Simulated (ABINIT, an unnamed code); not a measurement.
**BN (F-43m): elastic constants by linear response**

Aim: elastic and dielectric response of BN (F-43m).

Main program and level: ABINIT 10.8.3; DFT LDA, scalar-relativistic, plane waves, PseudoDojo norm-conserving pseudopotentials.

**Measured values to reproduce.**

“Equation of state of cubic boron nitride at high pressures and temperatures” (2007, arxiv:cond-mat/0702656) reports for BN, zinc blende, by single-crystal x-ray diffraction (micron-sized single crystals selected from powder, 295 K): lattice constant a (a at ambient conditions) 3.6152 ± 0.0002 Å.

For BN, zinc blende (cubic) (commercial high-pressure high-temperature grown grain, about 200 um), “Strong Confinment of optical fields using localised surface phonon polaritons in cubic Boron Nitride” (2018, arxiv:1812.11146) gives, by Raman scattering, 488 nm excitation: Raman mode (TO phonon at Gamma) 1056 cm⁻¹.

Most raw output is cut from this account.

### 1. Set-up

The structure is cubic, space group F-43m (No. 216). Conventional cell: a = 3.582 Å, b = 3.582 Å, c = 3.582 Å, α = 90.00°, β = 90.00°, γ = 90.00°. Nearest to B lie 4 N at 1.55 Å. N has 4 B at 1.55 Å nearest. Farther neighbours and most contacts between anions are not listed.

### 2. Relaxation

The harmonic expansion starts where the forces on the atoms vanish, and stress shifts the frequencies, so cell and atoms are relaxed with tight thresholds.

The starting cell comes from a relaxation made beforehand in the unnamed code (LDA, PseudoDojo NC).

File relax.abi:

```
# relaxation
ionmov 2
optcell 2
dilatmx 1.08
ntime 40
tolmxf 2.0d-06
tolvrs 1.0d-14
prtwf 0
prtden 0
chksymtnons 0

# basis, mesh and filling
ecut 36.0
ecutsm 0.5
ngkpt 10 10 10
nshiftk 1
shiftk 0.0 0.0 0.0
istwfk *1
occopt 1
nband 4
nstep 100
diemac 9.0
prtebands 0
prtgsr 0
useylm 1

# cell and atoms
acell 3*1.0 Angstrom
rprim 
    0.0 1.790942308 1.790942308
    1.790942308 0.0 1.790942308
    1.790942308 1.790942308 0.0
ntypat 2
znucl 5 7
natom 2
typat 1 2
xred 
    0.0 0.0 0.0
    0.75 0.75 0.75
pp_dirpath "./pseudo"
pseudos "B.upf, N.upf"
```

Launch:

```console
> OMP_NUM_THREADS=1 mpirun -n 2 abinit relax.abi > relax.log
```

Little changed from the start: no atom moved by 0.005 Å and no cell edge by 0.1 %.

This step gave:

* volume per atom: 5.745 Å³
* pressure: -2.42e-5 GPa

### 3. Ground state

First-order wavefunctions inherit every error of the ground state, hence the very tight tolvrs. The mesh is shifted off Γ, since shifted meshes converge sums over the zone faster. ecutsm smooths the kinetic energy at the cutoff, which the strain response needs since the basis changes with the cell.

File gs.abi:

```
# ground state
tolvrs 1.0d-16
prtden 1
prtwf 1

# basis, mesh and filling
ecut 36.0
ecutsm 0.5
ngkpt 8 8 8
nshiftk 4
shiftk 
    0.5 0.5 0.5
    0.5 0.0 0.0
    0.0 0.5 0.0
    0.0 0.0 0.5
istwfk *1
occopt 1
nband 4
nstep 100
diemac 9.0
prtebands 0
prtgsr 0
useylm 1

# cell and atoms
acell 3*1.0 Angstrom
rprim 
    0.0 1.790982991 1.790982991
    1.790982991 0.0 1.790982991
    1.790982991 1.790982991 0.0
ntypat 2
znucl 5 7
natom 2
typat 1 2
xred 
    0.0 0.0 0.0
    0.75 0.75 0.75
pp_dirpath "./pseudo"
pseudos "B.upf, N.upf"
```

Launch:

```console
> OMP_NUM_THREADS=1 mpirun -n 2 abinit gs.abi > gs.log
```

Numbers from this step:

- pressure: 0.02291 GPa

The cell stands at 0.023 GPa, close enough for phonons.

### 4. The gap at rest

Empty bands on the ground state's density check that the gap assumed so far is there in this cell.

File gap.abi:

```
# empty bands on the ground state's density
iscf -2
getden_filepath "gso_DEN"
tolwfr 1.0d-12
nbdbuf 2
prtwf 0

# basis, mesh and filling
ecut 36.0
ecutsm 0.5
ngkpt 12 12 12
nshiftk 1
shiftk 0.0 0.0 0.0
istwfk *1
occopt 1
nband 8
nstep 100
diemac 9.0
prtebands 0
prtgsr 0
useylm 1

# cell and atoms
acell 3*1.0 Angstrom
rprim 
    0.0 1.790982991 1.790982991
    1.790982991 0.0 1.790982991
    1.790982991 1.790982991 0.0
ntypat 2
znucl 5 7
natom 2
typat 1 2
xred 
    0.0 0.0 0.0
    0.75 0.75 0.75
pp_dirpath "./pseudo"
pseudos "B.upf, N.upf"
```

Launch:

```console
> OMP_NUM_THREADS=1 mpirun -n 2 abinit gap.abi > gap.log
```

Numbers from this step:

- gap on the k-mesh: 4.455 eV

In this cell the gap on the mesh is 4.5 eV, indirect (smallest direct 8.9 eV), so fixed occupations hold.

### 5. Linear response at Γ

The derivative of the wavefunctions by k comes first, since the response to a field is built on it; then the field and the displacements that symmetry doesn't supply are solved at q = 0. Strain perturbations add the elastic and piezoelectric tensors.

It reads the wavefunctions written in step 3.

File dfpt_gamma.abi:

```
ndtset 2

# common to the responses
getwfk_filepath "gso_WFK"
kptopt 2
nqpt 1
qpt 0.0 0.0 0.0
asr 0
chneut 0

# d/dk
rfelfd1 2
rfdir1 1 1 1
iscf1 -3
tolwfr1 1.0d-20

# displacements, field, strain
rfphon2 1
rfatpol2 1 2
rfdir2 1 1 1
rfelfd2 3
getddk2 1
rfstrs2 3
tolvrs2 1.0d-10
prtwf2 0

# basis, mesh and filling
ecut 36.0
ecutsm 0.5
ngkpt 8 8 8
nshiftk 4
shiftk 
    0.5 0.5 0.5
    0.5 0.0 0.0
    0.0 0.5 0.0
    0.0 0.0 0.5
istwfk *1
occopt 1
nband 4
nstep 100
diemac 9.0
prtebands 0
prtgsr 0
useylm 1

# cell and atoms
acell 3*1.0 Angstrom
rprim 
    0.0 1.790982991 1.790982991
    1.790982991 0.0 1.790982991
    1.790982991 1.790982991 0.0
ntypat 2
znucl 5 7
natom 2
typat 1 2
xred 
    0.0 0.0 0.0
    0.75 0.75 0.75
pp_dirpath "./pseudo"
pseudos "B.upf, N.upf"
```

Launch:

```console
> OMP_NUM_THREADS=1 mpirun -n 2 abinit dfpt_gamma.abi > dfpt_gamma.log
```

Read from the output:

```yaml
miss_of_the_charge_sum_rule: 9.89e-6 e
largest_acoustic_frequency_at_the_zone_centre_before_the_sum_rule: 0.63 cm⁻¹
highest_optical_zone_centre_mode_no_lo_to_term: 1068 cm⁻¹
lowest_optical_zone_centre_mode: 1068 cm⁻¹
mean_high_frequency_dielectric_constant: 4.507
largest_born_charge_in_size_third_of_the_trace: 1.879 e
```

Born charge (rows field, columns displacement), before the sum rule (e), principal values of the symmetric part by kind of site:

| atom | atoms with these values | low | middle | high | mean |
| --- | --- | --- | --- | --- | --- |
| B1 | 1 | 1.88 | 1.88 | 1.88 | 1.88 |
| N2 | 1 | -1.88 | -1.88 | -1.88 | -1.88 |

In full for N2:

```
-1.88  0.00  0.00
 0.00 -1.88  0.00
 0.00  0.00 -1.88
```

High-frequency dielectric tensor:

```
4.51 0.00 0.00
0.00 4.51 0.00
0.00 0.00 4.51
```

The acoustic modes at Γ come out as far as 0.6 cm⁻¹ from zero, where they should vanish, a small numerical error; the Born charges miss their sum rule by 9.9e-6 e, which is good.

### 6. Zone-centre analysis

anaddb reads the merged derivatives, imposes the acoustic sum rule and charge neutrality, and adds the LO-TO term along chosen directions. Relaxed-ion constants follow from the clamped ones, the internal strain and the force constants.

File anaddb.abi:

```
ddb_filepath "gamma_DDB"
output_file "anaddb.abo"
outdata_prefix "anaddb"
asr 1
chneut 1
enunit 2
eivec 1
nph1l 1
qph1l 0.0 0.0 0.0 1.0
dieflag 3
nph2l 3
qph2l 
    1.0 0.0 0.0 0.0
    0.0 0.0 1.0 0.0
    1.0 1.0 1.0 0.0
elaflag 3
instrflag 1
piezoflag 3
```

File mrgddb.in:

```
gamma_DDB
merged
2
dfpt_gammao_DS2_DDB
gso_DDB
```

Launch:

```console
> mrgddb < mrgddb.in > mrgddb.log
> OMP_NUM_THREADS=1 anaddb anaddb.abi > anaddb.log
```

This step gave:

| Item | Value |
| --- | --- |
| miss of the charge sum rule | 1.00e-5 e |
| mean static dielectric constant | 6.677 |
| highest mode moved by the LO-TO term | 1300 cm⁻¹ |

No LO-TO term; unit eigenvectors of the mass-weighted matrix, from anaddb's displacements. Modes at Γ, with each element's share of the kinetic energy:

| mode | frequency (cm⁻¹) | symmetry | B % | N % |
| --- | --- | --- | --- | --- |
| 1 | 0.0 | acoustic | 44 | 56 |
| 2 | 0.0 | acoustic | 44 | 56 |
| 3 | 0.0 | acoustic | 44 | 56 |
| 4 | 1068.4 | T2 | 56 | 44 |
| 5 | 1068.4 | T2 | 56 | 44 |
| 6 | 1068.4 | T2 | 56 | 44 |

Displacements in mode 5 (1068.4 cm⁻¹), the largest set to 1:
```
B1   0.00 -1.00  0.00
N2   0.00  0.77  0.00
```

Trace of the oscillator strength, degenerate modes summed. Lines of the infrared spectrum (strongest = 100):

| position (cm⁻¹) | lines merged | IR intensity, relative |
| --- | --- | --- |
| 1068 | 3 | 100 |

Static dielectric tensor (ions relaxed, fixed cell):

```
6.68 0.00 0.00
0.00 6.68 0.00
0.00 0.00 6.68
```

C, clamped ions (GPa):

```
839.1 194.3 194.3   0.0   0.0   0.0
194.3 839.1 194.3   0.0   0.0   0.0
194.3 194.3 839.1   0.0   0.0   0.0
  0.0   0.0   0.0 486.9   0.0   0.0
  0.0   0.0   0.0   0.0 486.9   0.0
  0.0   0.0   0.0   0.0   0.0 486.9
```

C, relaxed ions (GPa):

```
839.1 194.3 194.3   0.0   0.0   0.0
194.3 839.1 194.3   0.0   0.0   0.0
194.3 194.3 839.1   0.0   0.0   0.0
  0.0   0.0   0.0 482.5   0.0   0.0
  0.0   0.0   0.0   0.0 482.5   0.0
  0.0   0.0   0.0   0.0   0.0 482.5
```

Piezoelectric e, clamped ions (C/m²). Tensor:

| field along | xx | yy | zz | yz | xz | xy |
| --- | --- | --- | --- | --- | --- | --- |
| x | 0 | 0 | 0 | 0.9884 | 0 | 0 |
| y | 0 | 0 | 0 | 0 | 0.9884 | 0 |
| z | 0 | 0 | 0 | 0 | 0 | 0.9884 |

Piezoelectric e, relaxed ions (C/m²). Tensor:

| field along | xx | yy | zz | yz | xz | xy |
| --- | --- | --- | --- | --- | --- | --- |
| x | 0 | 0 | 0 | 0.6994 | 0 | 0 |
| y | 0 | 0 | 0 | 0 | 0.6994 | 0 |
| z | 0 | 0 | 0 | 0 | 0 | 0.6994 |

The rule moves no optical mode by more than 0.1 cm⁻¹.

### 7. Cross-check with the unnamed code

The same cell, potentials and cutoff go through another code, on another k mesh. Its k mesh is centred on Γ.

This step: DFT LDA, scalar-relativistic, plane waves, PseudoDojo norm-conserving pseudopotentials (unnamed code).

File input.yaml:

```yaml
crystal:
  lattice:
    - [0.0, 1.7909829907, 1.7909829907]
    - [1.7909829907, 0.0, 1.7909829907]
    - [1.7909829907, 1.7909829907, 0.0]
  atoms:
    - { symbol: B, position: [0.0, 0.0, 0.0] }
    - { symbol: "N", position: [0.75, 0.75, 0.75] }
kpoints:
  mp_grid: { grid: [12, 12, 12] }
hamiltonian:
  xc: lda
  pseudopotentials: { kind: nc, accuracy: standard }
scf:
  occupations: { method: fixed }
output:
  eigenvalues: true
basis:
  ecutwfc: 979.61
phonons:
  method: dfpt
  dielectric: true
  rigid_motions: translations
```

Launch:

```console
> dft run input.yaml --threads 2 --pin off --max-ram 4096MiB --backend cpu --events-out ev --progress --plain --runs-dir out
```

Wall time 15 s (2 threads); peak memory 0.52 GiB.

Read from the output:

| Property | Result |
| --- | --- |
| gap on the k-mesh | 4.456 eV |
| sum-rule residual before enforcement | 1.90e-4 eV/Å² |
| miss of the charge sum rule | 2.79e-6 e |
| mean static dielectric constant | 6.676 |

Transverse modes. Infrared lines, with heights relative to the strongest:

| position (cm⁻¹) | label | IR intensity ((D/Å)²/amu), degenerate modes summed, relative |
| --- | --- | --- |
| 1068 | T2 | 100 |

### 8. Side by side: ABINIT PseudoDojo and the unnamed code, PseudoDojo

Numbers from this step:

| Item | Value |
| --- | --- |
| root-mean-square difference | 0.07 cm⁻¹ |
| largest difference | 0.07 cm⁻¹ |

Frequencies side by side, by row:

| q (reciprocal lattice) | mode | ABINIT PseudoDojo (cm⁻¹) | unnamed code, PseudoDojo (cm⁻¹) |
| --- | --- | --- | --- |
| 0 0 0 | 1 | 0 | 0 |
| 0 0 0 | 2 | 0 | 0 |
| 0 0 0 | 3 | 0 | 0 |
| 0 0 0 | 4 | 1068 | 1068 |
| 0 0 0 | 5 | 1068 | 1068 |
| 0 0 0 | 6 | 1068 | 1068 |

The two runs side by side. Further quantities:

| quantity | ABINIT PseudoDojo | unnamed code, PseudoDojo |
| --- | --- | --- |
| mean ε∞ | 4.507 | 4.507 |
| largest Born charge in size (e; the first before, the second after the charge sum rule) | 1.879 | 1.879 |
| summed IR intensity ((D/Å)²/amu) | 40.03 | 40.03 |

At the zone centre the largest difference (acoustic modes at Γ apart) is 0.007 % of the highest mode.

### 9. Finite strains in the unnamed code

Finite strains of the cell give the same constants by another road.

input.yaml: that of step 7 with these lines changed.

```diff
@@ -16,2 +16,4 @@
 output:
+  forces: true
+  stress: true
   eigenvalues: true
@@ -19,5 +21,3 @@
   ecutwfc: 979.61
-phonons:
-  method: dfpt
-  dielectric: true
-  rigid_motions: translations
+elastic:
+  mode: relaxed_ion
```

The job ended after 43 s (2 threads; peak memory 0.42 GiB; 84 s of CPU time).

This step gave:

* pressure: -0.01759 GPa

The Voigt bulk modulus by finite strains is 400.4 GPa.

### 10. The two compared

The two runs side by side. Further quantities:

| quantity | ABINIT | unnamed code |
| --- | --- | --- |
| C11 (GPa) | 839.1 | 822.2 |
| C12 (GPa) | 194.3 | 189.6 |
| C13 (GPa) | 194.3 | 189.6 |
| C22 (GPa) | 839.1 | 822.2 |
| C23 (GPa) | 194.3 | 189.6 |
| C33 (GPa) | 839.1 | 822.2 |
| C44 (GPa) | 482.5 | 477.9 |
| C55 (GPa) | 482.5 | 477.9 |
| C66 (GPa) | 482.5 | 477.9 |

### 11. Outcome

```
space group after relaxation                                           : F-43m
volume per atom                                                        : 5.74 Å³
highest optical zone-centre mode (no LO-TO term)                       : 1068 cm⁻¹
highest mode moved by the LO-TO term                                   : 1300 cm⁻¹
mean high-frequency dielectric constant                                : 4.51
largest Born charge in size (third of the trace)                       : 1.88 e
mean static dielectric constant                                        : 6.68
C11, C33, C44, C12 (relaxed ions)                                      : 839.1, 839.1, 482.5, 194.3 GPa
imaginary optical modes at the zone centre (no q mesh in this session) : none
largest difference from the unnamed code, PseudoDojo                             : 0.07 cm⁻¹
```

BN (F-43m) has a bulk modulus of 409.3 GPa (Voigt mean, relaxed ions). Its largest piezoelectric constant is 0.70 C/m² in size. At the LDA level the optical modes of BN (F-43m) at the zone centre (no LO-TO term) lie at 1068 cm⁻¹. Along the directions run, the highest mode that the macroscopic field moves lies at 1300 cm⁻¹. Lattice motion raises the mean dielectric constant from 4.507 to 6.677. Letting the ions relax under strain lowers the stiffness by up to 4.3 GPa. Strain response and finite strains agree within 2.0 % of the largest constant. The Lyddane-Sachs-Teller relation holds: (ωLO/ωTO)² is 1.48 and ε₀/ε∞ is 1.48. ABINIT PseudoDojo and the unnamed code, PseudoDojo agree to 0.07 cm⁻¹ (0.007 % of the highest mode compared) on all solved modes but the acoustic ones at Γ, without the LO-TO term. These are harmonic frequencies at zero temperature: anharmonic shifts and linewidths and thermal expansion are left out. The unnamed code warns that the cutoff lies 14 % under the one recommended for these files; agreement at one cutoff is not convergence. The structure comes from a database by way of an earlier relaxation and need not be the phase that is stable at ambient conditions.

Computed beside measured:

| quantity | measured | LDA PseudoDojo norm-conserving, ABINIT | LDA PseudoDojo norm-conserving |
| --- | --- | --- | --- |
| lattice constant a (Å) | 3.6152 | 3.582 (-0.9 %) | - |
| Raman mode, TO phonon at Gamma (cm⁻¹) | 1056 | 1068 (+1.2 %) | 1068 (+1.2 %) |

Measured values from arxiv:cond-mat/0702656 (2007) and arxiv:1812.11146 (2018).

How well it matches: The lattice constant a is off by -0.9 %: fair agreement. The Raman mode is off by +1.2 % at LDA PseudoDojo norm-conserving, ABINIT: good agreement. The grades are ours: good and fair within 0.7 and 1.5 % for the lattice constant a and 3 and 7 % for the Raman mode. For lattice constants and Raman mode the calculation has a static lattice, without zero-point motion or thermal expansion (measured at up to 295 K).

[Host names and launcher messages were left out of these logs when they were recorded.]

[Logs are printed without paths, hosts, clocks, repeated set-up lines and the standing remarks that a program may print on its own settings, such as how far it seeks lower states.]

[Hosts, paths, dates, database ids (printed as entryN), source tags and the programs' standing remarks are cut or masked in the printed files.]
